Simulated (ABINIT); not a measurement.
**How the form of the self-energy moves the gap of InP (F-43m)**

How much does the gap of InP (F-43m) depend on the approximation to the self-energy?

Program: ABINIT 10.8.3. Level of theory: PBE and many-body steps on it, plane waves. Results are calculated unless marked as measured.

The database entry behind the starting cell differs from later determinations by our own check (0.1 to 0.3 % short, probably kX units), so it need not match the best structure at ambient conditions.

## 1. The structure

It takes space group F-43m (No. 216, cubic). Conventional cell: a = 5.861 Å, b = 5.861 Å, c = 5.861 Å, α = 90.00°, β = 90.00°, γ = 90.00°. In has 4 P at 2.54 Å nearest. Nearest to P lie 4 In at 2.54 Å. Farther neighbours are not listed.

The cell and positions come from the Crystallography Open Database and are kept as given unless a step says otherwise.

## 2. Empty states on the mesh, 6×6×6 mesh, 167 bands

This step: ABINIT 10.8.3; DFT, PBE, plane waves, norm-conserving pseudopotentials.

The sums over transitions need many empty states on a uniform mesh; this step solves for them.

Input file run.abi:

```
acell 3*1.0 Angstrom
rprim 
  0.000000000000 2.930500000000 2.930500000000
  2.930500000000 -0.000000000000 2.930500000000
  2.930500000000 2.930500000000 0.000000000000
ntypat 2
znucl 49 15
natom 2
typat 1 2
xred 
  0.000000000000 0.000000000000 0.000000000000
  0.250000000000 0.250000000000 0.250000000000
pp_dirpath "pseudos"
pseudos "In.upf, P.upf"
ecut 31
ngkpt 6 6 6
nshiftk 1
shiftk 0 0 0
kptopt 1
chksymbreak 0
irdden 1
istwfk *1
nband 167
prtvol 0
optdriver 6
gwr_task "HDIAGO"
paral_kgb 0
occopt 1
indata_prefix "in"
outdata_prefix "out"
tmpdata_prefix "tmp"
```

The run is started by

```
$ OMP_NUM_THREADS=1 mpirun -n 4 abinit run.abi > log
```

What it wrote:

```text
.Version 10.8.3 of ABINIT. v10.8.2 released Aug 2026.

 Symmetries : space group F-4 3 m (#216); Bravais cF (face-center cubic)
[... echo of the input left out ...]
== DATASET  1 ==================================================================
-   mpi_nproc: 4, omp_nthreads: 1 (-1 if OMP is not activated)

--- !DatasetInfo
iteration_state: {dtset: 1, }
dimensions: {natom: 2, nkpt: 16, mband: 167, nsppol: 1, nspinor: 1, nspden: 1, mpw: 2822, }
cutoff_energies: {ecut:  31.0, pawecutdg:  -1.0, }
[...]
Direct band gap semiconductor
 Fundamental gap:     0.709 (eV)
   VBM:     4.474 (eV) at k: [ 0.0000E+00,  0.0000E+00,  0.0000E+00]
   CBM:     5.183 (eV) at k: [ 0.0000E+00,  0.0000E+00,  0.0000E+00]
 Direct gap:         0.709 (eV) at k: [ 0.0000E+00,  0.0000E+00,  0.0000E+00]

== END DATASET(S) ==============================================================
================================================================================

 -outvars: echo values of variables after computation  --------
           etotal      0.0000000000E+00
            nband         167
             nkpt          16
          spgroup         216
 [... the other variables as echoed above ...]

 Calculation completed.
```

Wall time 44 s (4 MPI ranks of AMD EPYC 9R14 (Zen 4), shared host); peak memory 2 GiB; 2.9 min of CPU time.

Numbers from this step:

```yaml
gap: 0.7094 eV
k_of_the_valence_top: 0, 0, 0
k_of_the_conduction_bottom: 0, 0, 0
least_direct_gap: 0.7094 eV
k_points_computed: 16
lowest_point_of_the_top_converged_band_above_the_valence_top: 108.3982 eV
```

On this mesh the gap is 0.709 eV.

The density comes from a self-consistent run that is not shown.

## 3. Screening, 6×6×6 mesh, 159 bands, screening to 190.5 eV

The RPA dielectric matrix is built and inverted for each q.

This step: RPA screening on PBE, plane waves, norm-conserving pseudopotentials.

run.abi: that of step 2 with these lines changed.

```diff
@@ -20,10 +20,11 @@
 chksymbreak 0
-irdden 1
 istwfk *1
-nband 167
-prtvol 0
-optdriver 6
-gwr_task "HDIAGO"
-paral_kgb 0
 occopt 1
+irdwfk 1
+optdriver 3
+nband 159
+ecuteps 7
+inclvkb 2
+awtr 1
+symchi 1
 indata_prefix "in"
```

What it wrote:

```text
.Version 10.8.3 of ABINIT. v10.8.2 released Aug 2026.

 Symmetries : space group F-4 3 m (#216); Bravais cF (face-center cubic)
[... echo of the input left out ...]
== DATASET  1 ==================================================================
-   mpi_nproc: 4, omp_nthreads: 1 (-1 if OMP is not activated)

--- !DatasetInfo
iteration_state: {dtset: 1, }
dimensions: {natom: 2, nkpt: 16, mband: 159, nsppol: 1, nspinor: 1, nspden: 1, mpw: 2822, }
cutoff_energies: {ecut:  31.0, pawecutdg:  -1.0, }
electrons: {nelect:   1.80000000E+01, charge:   0.00000000E+00, occopt:   1.00000000E+00, tsmear:   1.00000000E-02, }

 SCREENING: Calculation of the susceptibility and dielectric matrices

 Based on a program developped by R.W. Godby, V. Olevano, G. Onida, and L. Reining.
 Incorporated in ABINIT by V. Olevano, G.-M. Rignanese, and M. Torrent.
.Using double precision arithmetic ; gwpc =  8

[... cell and pseudopotentials left out ...]
--------------------------------------------------------------------------------

 ==== K-mesh for the wavefunctions ====
 Number of points in the irreducible wedge :    16
[... list of points left out ...]
 Together with 24 symmetry operations and time-reversal symmetry
 yields   216 points in the full Brillouin Zone.

 ==== Q-mesh for the screening function ====
 Number of points in the irreducible wedge :    16
[... list of points left out ...]
 Together with 24 symmetry operations and time-reversal symmetry
 yields   216 points in the full Brillouin Zone.

 setmesh: FFT mesh size selected  =    30x   30x   30
          total number of points  =        27000

 vcoul_init : cutoff-mode = AUXILIARY_FUNCTION
 q-points for optical limit:   1
     1)      0.000010    0.000020    0.000030

- screening: taking advantage of time-reversal symmetry
- Maximum band index for partially occupied states nbvw = 9
- Remaining bands to be divided among processors   nbcw = 150
- Number of bands treated by each node ~37

 Number of electrons calculated from density =   18.0000; Expected =   18.0000
 average of density, n =  0.052993
 r_s =    1.6516
 omega_plasma =   22.2058 [eV]

 calculating chi0 at frequencies [eV] :
  1    0.000000E+00    0.000000E+00
  2    0.000000E+00    2.220578E+01

--------------------------------------------------------------------------------
  q-point number  1        q = ( 0.000000, 0.000000, 0.000000) [r.l.u.]
--------------------------------------------------------------------------------
[... chi0 elements left out ...]
 For q-point:  0.000010 0.000020 0.000030
  dielectric constant =  19.8514
  dielectric constant without local fields =  21.0928

  Average fulfillment of the sum rule on Im[epsilon] for q-point    1 :    107.06  [%]
[... wings left out ...]
  q-point number  2        q = ( 0.166667, 0.000000, 0.000000) [r.l.u.]
--------------------------------------------------------------------------------
[... chi0 elements left out ...]
  Average fulfillment of the sum rule on Im[epsilon] for q-point    2 :    137.61  [%]

 [... 14 further q-points ...]
```

It took 2.4 min on 4 MPI ranks; peak memory 1.8 GiB.

This step gave:

```
ε∞ with local fields, on this mesh, along the program's q direction : 19.85
the same without local fields                                       : 21.09
plasma frequency                                                    : 22.21 eV
plane waves in the screening matrix                                 : 307
```

Local fields lower ε∞ by 6 %.

## 4. G0W0, Godby-Needs plasmon pole

The self-energy is evaluated for the states that the input lists, and the levels follow from it, in one-shot runs by the linearised quasiparticle equation.

This step: G0W0 on PBE, plane waves, norm-conserving pseudopotentials.

run.abi: that of step 3 with these lines changed.

```diff
@@ -23,8 +23,15 @@
 irdwfk 1
-optdriver 3
+optdriver 4
 nband 159
+gwcalctyp 0
+ecutsigx 31
+symsigma 1
+nkptgw 1
+kptgw 
+  0.0000000000 0.0000000000 0.0000000000
+bdgw 
+  7 13
 ecuteps 7
-inclvkb 2
-awtr 1
-symchi 1
+irdscr 1
+ppmodel 1
 indata_prefix "in"
```

What it wrote:

```text
.Version 10.8.3 of ABINIT. v10.8.2 released Aug 2026.

 Symmetries : space group F-4 3 m (#216); Bravais cF (face-center cubic)
[... echo of the input left out ...]
== DATASET  1 ==================================================================
-   mpi_nproc: 4, omp_nthreads: 1 (-1 if OMP is not activated)

--- !DatasetInfo
iteration_state: {dtset: 1, }
dimensions: {natom: 2, nkpt: 16, mband: 159, nsppol: 1, nspinor: 1, nspden: 1, mpw: 2822, }
cutoff_energies: {ecut:  31.0, pawecutdg:  -1.0, }
electrons: {nelect:   1.80000000E+01, charge:   0.00000000E+00, occopt:   1.00000000E+00, tsmear:   1.00000000E-02, }

 SIGMA: Calculation of the GW corrections

 Based on a program developped by R.W. Godby, V. Olevano, G. Onida, and L. Reining.
 Incorporated in ABINIT by V. Olevano, G.-M. Rignanese, and M. Torrent.
.Using double precision arithmetic ; gwpc =  8

[... cell and pseudopotentials left out ...]
--------------------------------------------------------------------------------

 ==== K-mesh for the wavefunctions ====
 Number of points in the irreducible wedge :    16
[... list of points left out ...]
 Together with 24 symmetry operations and time-reversal symmetry
 yields   216 points in the full Brillouin Zone.

 ==== Q-mesh for screening function ====
 Number of points in the irreducible wedge :    16
[... list of points left out ...]
 Together with 24 symmetry operations and time-reversal symmetry
 yields   216 points in the full Brillouin Zone.

 vcoul_init : cutoff-mode = AUXILIARY_FUNCTION
 q-points for optical limit:   1
     1)      0.000010    0.000020    0.000030
 setmesh: FFT mesh size selected  =    40x   40x   40
          total number of points  =        64000

 Number of electrons calculated from density =   18.0000; Expected =   18.0000
 average of density, n =  0.052993
 r_s =    1.6516
 omega_plasma =   22.2058 [eV]

 === KS Band Gaps ===
  >>>> For spin  1
   Minimum direct gap =   0.7094 [eV], located at k-point      :   0.0000  0.0000  0.0000
   Fundamental gap    =   0.7094 [eV], Top of valence bands at :   0.0000  0.0000  0.0000
                                       Bottom of conduction at :   0.0000  0.0000  0.0000
 SIGMA fundamental parameters:
 PLASMON POLE MODEL  1
 number of plane-waves for SigmaX                 2741
 number of plane-waves for SigmaC and W            307
 number of plane-waves for wavefunctions          2741
 number of bands                                   159
 number of independent spin polarizations            1
 number of spinorial components                      1
 number of k-points in IBZ                          16
 number of q-points in IBZ                          16
 number of symmetry operations                      24
 number of k-points in BZ                          216
 number of q-points in BZ                          216
 number of frequencies for dSigma/dE                 9
 frequency step for dSigma/dE [eV]                0.25
 number of omega for Sigma on real axis              0
 max omega for Sigma on real axis  [eV]           0.00
 zcut for avoiding poles [eV]                     0.10

 EPSILON^-1 parameters (SCR file):
 dimension of the eps^-1 matrix on file            307
 dimension of the eps^-1 matrix used               307
 number of plane-waves for wavefunctions          2741
 number of bands                                   159
 number of q-points in IBZ                          16
 number of frequencies                               2
 number of real frequencies                          1
 number of imag frequencies                          1

 matrix elements of self-energy operator (all in [eV])

 Perturbative Calculation

--- !SelfEnergy_ee
iteration_state: {dtset: 1, }
kpoint     : [   0.000,    0.000,    0.000, ]
spin       : 1
KS_gap     :    0.709
QP_gap     :    1.047
Delta_QP_KS:    0.338
data: !SigmaeeData |
     Band     E0 <VxcDFT>   SigX SigC(E0)      Z dSigC/dE  Sig(E)    E-E0       E
        7   4.474 -12.512 -14.020   0.891   0.772  -0.295 -12.989  -0.477   3.997
        8   4.474 -12.512 -14.020   0.891   0.772  -0.295 -12.989  -0.477   3.997
        9   4.474 -12.512 -14.020   0.891   0.772  -0.295 -12.989  -0.477   3.997
       10   5.183 -11.301  -7.852  -3.626   0.786  -0.272 -11.439  -0.139   5.044
       11   8.562 -10.224  -6.460  -3.987   0.790  -0.266 -10.400  -0.175   8.387
       12   8.562 -10.224  -6.460  -3.987   0.790  -0.266 -10.400  -0.175   8.387
       13   8.562 -10.224  -6.460  -3.987   0.790  -0.266 -10.400  -0.175   8.387

== END DATASET(S) ==============================================================
================================================================================

 -outvars: echo values of variables after computation  --------
           etotal      0.0000000000E+00
            nband         159
             nkpt          16
          spgroup         216
 [... the other variables as echoed above ...]

 Calculation completed.
```

The job ended after 21 s (4 MPI ranks; peak memory 1.8 GiB).

Numbers from this step:

| Quantity | Value |
| --- | --- |
| G0W0 gap on the points computed | 1.047 eV |
| starting gap on the mesh | 0.7094 eV |
| k of the valence top | 0, 0, 0 |
| k of the conduction bottom | 0, 0, 0 |
| Z at the valence top | 0.772 |
| Z at the conduction bottom | 0.786 |
| least direct G0W0 gap on the computed points | 1.047 eV |

The gap on the mesh goes from 0.71 eV to 1.05 eV, a correction of +0.34 eV.

## 5. G0W0, Hybertsen-Louie plasmon pole

run.abi: that of step 4 with these lines changed.

```diff
@@ -35,3 +35,3 @@
 irdscr 1
-ppmodel 1
+ppmodel 2
 indata_prefix "in"
```

What it wrote:

```text
.Version 10.8.3 of ABINIT. v10.8.2 released Aug 2026.

 Symmetries : space group F-4 3 m (#216); Bravais cF (face-center cubic)
[... echo of the input left out ...]
== DATASET  1 ==================================================================
-   mpi_nproc: 4, omp_nthreads: 1 (-1 if OMP is not activated)

--- !DatasetInfo
iteration_state: {dtset: 1, }
dimensions: {natom: 2, nkpt: 16, mband: 159, nsppol: 1, nspinor: 1, nspden: 1, mpw: 2822, }
cutoff_energies: {ecut:  31.0, pawecutdg:  -1.0, }
electrons: {nelect:   1.80000000E+01, charge:   0.00000000E+00, occopt:   1.00000000E+00, tsmear:   1.00000000E-02, }

 SIGMA: Calculation of the GW corrections

 Based on a program developped by R.W. Godby, V. Olevano, G. Onida, and L. Reining.
 Incorporated in ABINIT by V. Olevano, G.-M. Rignanese, and M. Torrent.
.Using double precision arithmetic ; gwpc =  8

[... cell and pseudopotentials left out ...]
--------------------------------------------------------------------------------

 ==== K-mesh for the wavefunctions ====
 Number of points in the irreducible wedge :    16
[... list of points left out ...]
 Together with 24 symmetry operations and time-reversal symmetry
 yields   216 points in the full Brillouin Zone.

 ==== Q-mesh for screening function ====
 Number of points in the irreducible wedge :    16
[... list of points left out ...]
 Together with 24 symmetry operations and time-reversal symmetry
 yields   216 points in the full Brillouin Zone.

 vcoul_init : cutoff-mode = AUXILIARY_FUNCTION
 q-points for optical limit:   1
     1)      0.000010    0.000020    0.000030
 setmesh: FFT mesh size selected  =    40x   40x   40
          total number of points  =        64000

 Number of electrons calculated from density =   18.0000; Expected =   18.0000
[...]
number of q-points in BZ                          216
 number of frequencies for dSigma/dE                 9
 frequency step for dSigma/dE [eV]                0.25
 number of omega for Sigma on real axis              0
 max omega for Sigma on real axis  [eV]           0.00
 zcut for avoiding poles [eV]                     0.10

 EPSILON^-1 parameters (SCR file):
 dimension of the eps^-1 matrix on file            307
 dimension of the eps^-1 matrix used               307
 number of plane-waves for wavefunctions          2741
 number of bands                                   159
 number of q-points in IBZ                          16
 number of frequencies                               2
 number of real frequencies                          1
 number of imag frequencies                          1

 matrix elements of self-energy operator (all in [eV])

 Perturbative Calculation

--- !SelfEnergy_ee
iteration_state: {dtset: 1, }
kpoint     : [   0.000,    0.000,    0.000, ]
spin       : 1
KS_gap     :    0.709
QP_gap     :    1.129
Delta_QP_KS:    0.420
data: !SigmaeeData |
     Band     E0 <VxcDFT>   SigX SigC(E0)      Z dSigC/dE  Sig(E)    E-E0       E
        7   4.474 -12.512 -14.020   0.388   0.821  -0.217 -13.432  -0.920   3.554
        8   4.474 -12.512 -14.020   0.388   0.821  -0.217 -13.432  -0.920   3.554
        9   4.474 -12.512 -14.020   0.388   0.821  -0.217 -13.432  -0.920   3.554
       10   5.183 -11.301  -7.852  -4.052   0.830  -0.205 -11.801  -0.500   4.683
       11   8.562 -10.224  -6.460  -4.279   0.832  -0.202 -10.652  -0.427   8.134
       12   8.562 -10.224  -6.460  -4.279   0.832  -0.202 -10.652  -0.427   8.134
       13   8.562 -10.224  -6.460  -4.279   0.832  -0.202 -10.652  -0.427   8.134

== END DATASET(S) ==============================================================
================================================================================

 -outvars: echo values of variables after computation  --------
           etotal      0.0000000000E+00
            nband         159
             nkpt          16
          spgroup         216
 [... the other variables as echoed above ...]

 Calculation completed.
```

Run time: 22 s. Hardware: 4 MPI ranks; peak memory 1.8 GiB.

This step gave:

| Property | Result |
| --- | --- |
| G0W0 gap on the points computed | 1.129 eV |
| starting gap on the mesh | 0.7094 eV |
| k of the valence top | 0, 0, 0 |
| k of the conduction bottom | 0, 0, 0 |
| Z at the valence top | 0.821 |
| Z at the conduction bottom | 0.83 |
| least direct G0W0 gap on the computed points | 1.129 eV |

Against G0W0 in ABINIT (6×6×6 mesh, 159 bands, screening to 190.5 eV, Godby-Needs plasmon pole), the gap moves by +0.082 eV.

## 6. G0W0, von der Linden-Horsch plasmon pole

run.abi: that of step 5 with these lines changed.

```diff
@@ -35,3 +35,3 @@
 irdscr 1
-ppmodel 2
+ppmodel 3
 indata_prefix "in"
```

What it wrote:

```text
.Version 10.8.3 of ABINIT. v10.8.2 released Aug 2026.

 Symmetries : space group F-4 3 m (#216); Bravais cF (face-center cubic)
[... echo of the input left out ...]
== DATASET  1 ==================================================================
-   mpi_nproc: 4, omp_nthreads: 1 (-1 if OMP is not activated)

--- !DatasetInfo
iteration_state: {dtset: 1, }
dimensions: {natom: 2, nkpt: 16, mband: 159, nsppol: 1, nspinor: 1, nspden: 1, mpw: 2822, }
cutoff_energies: {ecut:  31.0, pawecutdg:  -1.0, }
[...]
11   8.562 -10.224  -6.460  -4.402   0.844  -0.185 -10.762  -0.538   8.024
       12   8.562 -10.224  -6.460  -4.402   0.844  -0.185 -10.762  -0.538   8.024
       13   8.562 -10.224  -6.460  -4.402   0.844  -0.185 -10.762  -0.538   8.024

== END DATASET(S) ==============================================================
================================================================================

 -outvars: echo values of variables after computation  --------
           etotal      0.0000000000E+00
            nband         159
             nkpt          16
          spgroup         216
 [... the other variables as echoed above ...]

 Calculation completed.
```

Elapsed: 11 s, on 4 MPI ranks; peak memory 1.5 GiB; 41 s of CPU time.

Numbers from this step:

- G0W0 gap on the points computed: 1.012 eV
- starting gap on the mesh: 0.7094 eV
- k of the valence top: 0, 0, 0
- k of the conduction bottom: 0, 0, 0
- least direct G0W0 gap on the computed points: 1.012 eV

Against G0W0 in ABINIT (6×6×6 mesh, 159 bands, screening to 190.5 eV, Godby-Needs plasmon pole), the gap moves by −0.035 eV.

## 7. G0W0, Engel-Farid plasmon pole

run.abi: that of step 6 with these lines changed.

```diff
@@ -35,3 +35,3 @@
 irdscr 1
-ppmodel 3
+ppmodel 4
 indata_prefix "in"
```

What it wrote:

```text
.Version 10.8.3 of ABINIT. v10.8.2 released Aug 2026.

 Symmetries : space group F-4 3 m (#216); Bravais cF (face-center cubic)
[... echo of the input left out ...]
== DATASET  1 ==================================================================
-   mpi_nproc: 4, omp_nthreads: 1 (-1 if OMP is not activated)

--- !DatasetInfo
iteration_state: {dtset: 1, }
dimensions: {natom: 2, nkpt: 16, mband: 159, nsppol: 1, nspinor: 1, nspden: 1, mpw: 2822, }
cutoff_energies: {ecut:  31.0, pawecutdg:  -1.0, }
[...]
11   8.562 -10.224  -6.460  -4.130   0.800  -0.250 -10.517  -0.293   8.269
       12   8.562 -10.224  -6.460  -4.130   0.800  -0.250 -10.517  -0.293   8.269
       13   8.562 -10.224  -6.460  -4.130   0.800  -0.250 -10.517  -0.293   8.269

== END DATASET(S) ==============================================================
================================================================================

 -outvars: echo values of variables after computation  --------
           etotal      0.0000000000E+00
            nband         159
             nkpt          16
          spgroup         216
 [... the other variables as echoed above ...]

 Calculation completed.
```

The job ended after 10 s (4 MPI ranks; peak memory 1.6 GiB).

This step gave:

```
G0W0 gap on the points computed              : 0.9630 eV
starting gap on the mesh                     : 0.7094 eV
k of the valence top                         : 0, 0, 0
k of the conduction bottom                   : 0, 0, 0
least direct G0W0 gap on the computed points : 0.9630 eV
```

Against G0W0 in ABINIT (6×6×6 mesh, 159 bands, screening to 190.5 eV, Godby-Needs plasmon pole), the gap moves by −0.084 eV.

[end of part 1 of 2]

[Paths, hosts, dates, memory and timing lines, banners, echoed tables and standing remarks are left out of the program output.]

[Logs are printed without paths, hosts, clocks, repeated set-up lines and the standing remarks that a program may print on its own settings, such as how far it seeks lower states.]

[Runs of the session that timed out or met a known fault of the program may be left out.]

[Hosts, paths, dates, database ids (printed as entryN), source tags and the programs' standing remarks are cut or masked in the printed files.]

[G0W0 gaps are taken among the corrected bands and points alone; a level outside them can change the order at an edge.]

[Where the unnamed code stands beside ABINIT at settings called matched, ABINIT's density can come from a denser mesh and the files from another edition; pairs whose starting gaps differed by over 0.03 eV were left out, so agreement reads better than it is.]
